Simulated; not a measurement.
# BaZrO3: electronic free energy of the static lattice less the lowest against volume, fitted and tested on a withheld row

System: BaZrO3, 1 Ba, 1 Zr and 3 O in the cell, space group Pm-3m. From the study “BaZrO3 (Pm-3m): phonons against volume”.

Method: DFT LDA, scalar-relativistic, plane waves, PAW; PAW set soft_1. Settings shared by all rows: cutoff 420 eV, 6×6×6 k-mesh, fixed occupations, search for lower states off, PAW set soft 1. Imaginary modes appear at V/V0 = 0.97, 0.985, 1, 1.015, 1.03 and 1.05, so too few stable volumes remain for a free-energy fit.

Each row is one run; the cell is scaled evenly and the fractional positions agree within 0.0002.

Computed values, one withheld (times on 1 × NVIDIA GB200 with 18 threads of Arm Neoverse V2, shared host):

```
volume (Å³/atom)  electronic free energy of the static lattice less the lowest (meV/atom)    time
          13.841                                                                     5.72  0.84 s
          14.055                                                                        ?   0.8 s
          14.483                                                                     0.00  0.85 s
          14.697                                                                     5.04  0.85 s
          14.983                                                                    16.17  0.81 s
```

Fit the rows given and predict the electronic free energy of the static lattice less the lowest at volume = 14.055 Å³/atom.

**Law.** Energy against volume follows the Birch–Murnaghan form, which is a polynomial in the Eulerian strain: second order (which fixes B′ at 4), a parabola in t = (V/14.483)^(−2/3) − 1. In symbols, E = c0 + c1 t + c2 t², with electronic free energy of the static lattice less the lowest in meV/atom.

**Fit.** Least squares on 4 rows gives c0 = 0.051184, c1 = -339.454 and c2 = 17075.1.

```
volume (Å³/atom)           t  computed     fit  computed − fit
          13.841    0.030688      5.72   5.715           0.005
          14.483           0      0.00   0.051          -0.051
          14.697  -0.0097309      5.04   4.971           0.069
          14.983   -0.022373     16.17  16.193          -0.023
```

The slope vanishes at t = 0.00994, so the minimum lies at V = 14.483 × (1 + t)^(−3/2) = 14.27 Å³/atom. There B = V d²E/dV² = (4/9)(1 + t)² (d²E/dt²) / V = 174 GPa.

**Prediction.** At volume = 14.055 Å³/atom, t = 0.0202, so the law predicts 0.161 meV/atom. The computed value is 0.14 meV/atom, 0.021 below the prediction. The row lies between fitted rows, so this is an interpolation.

[Logs are printed without paths, hosts, clocks, repeated set-up lines and the standing remarks that a program may print on its own settings, such as how far it seeks lower states.]

[Hosts, paths, dates, database ids (printed as entryN), source tags and the programs' standing remarks are cut or masked in the printed files.]

[A step with changed settings may run another functional than the one named; its input shows which.]
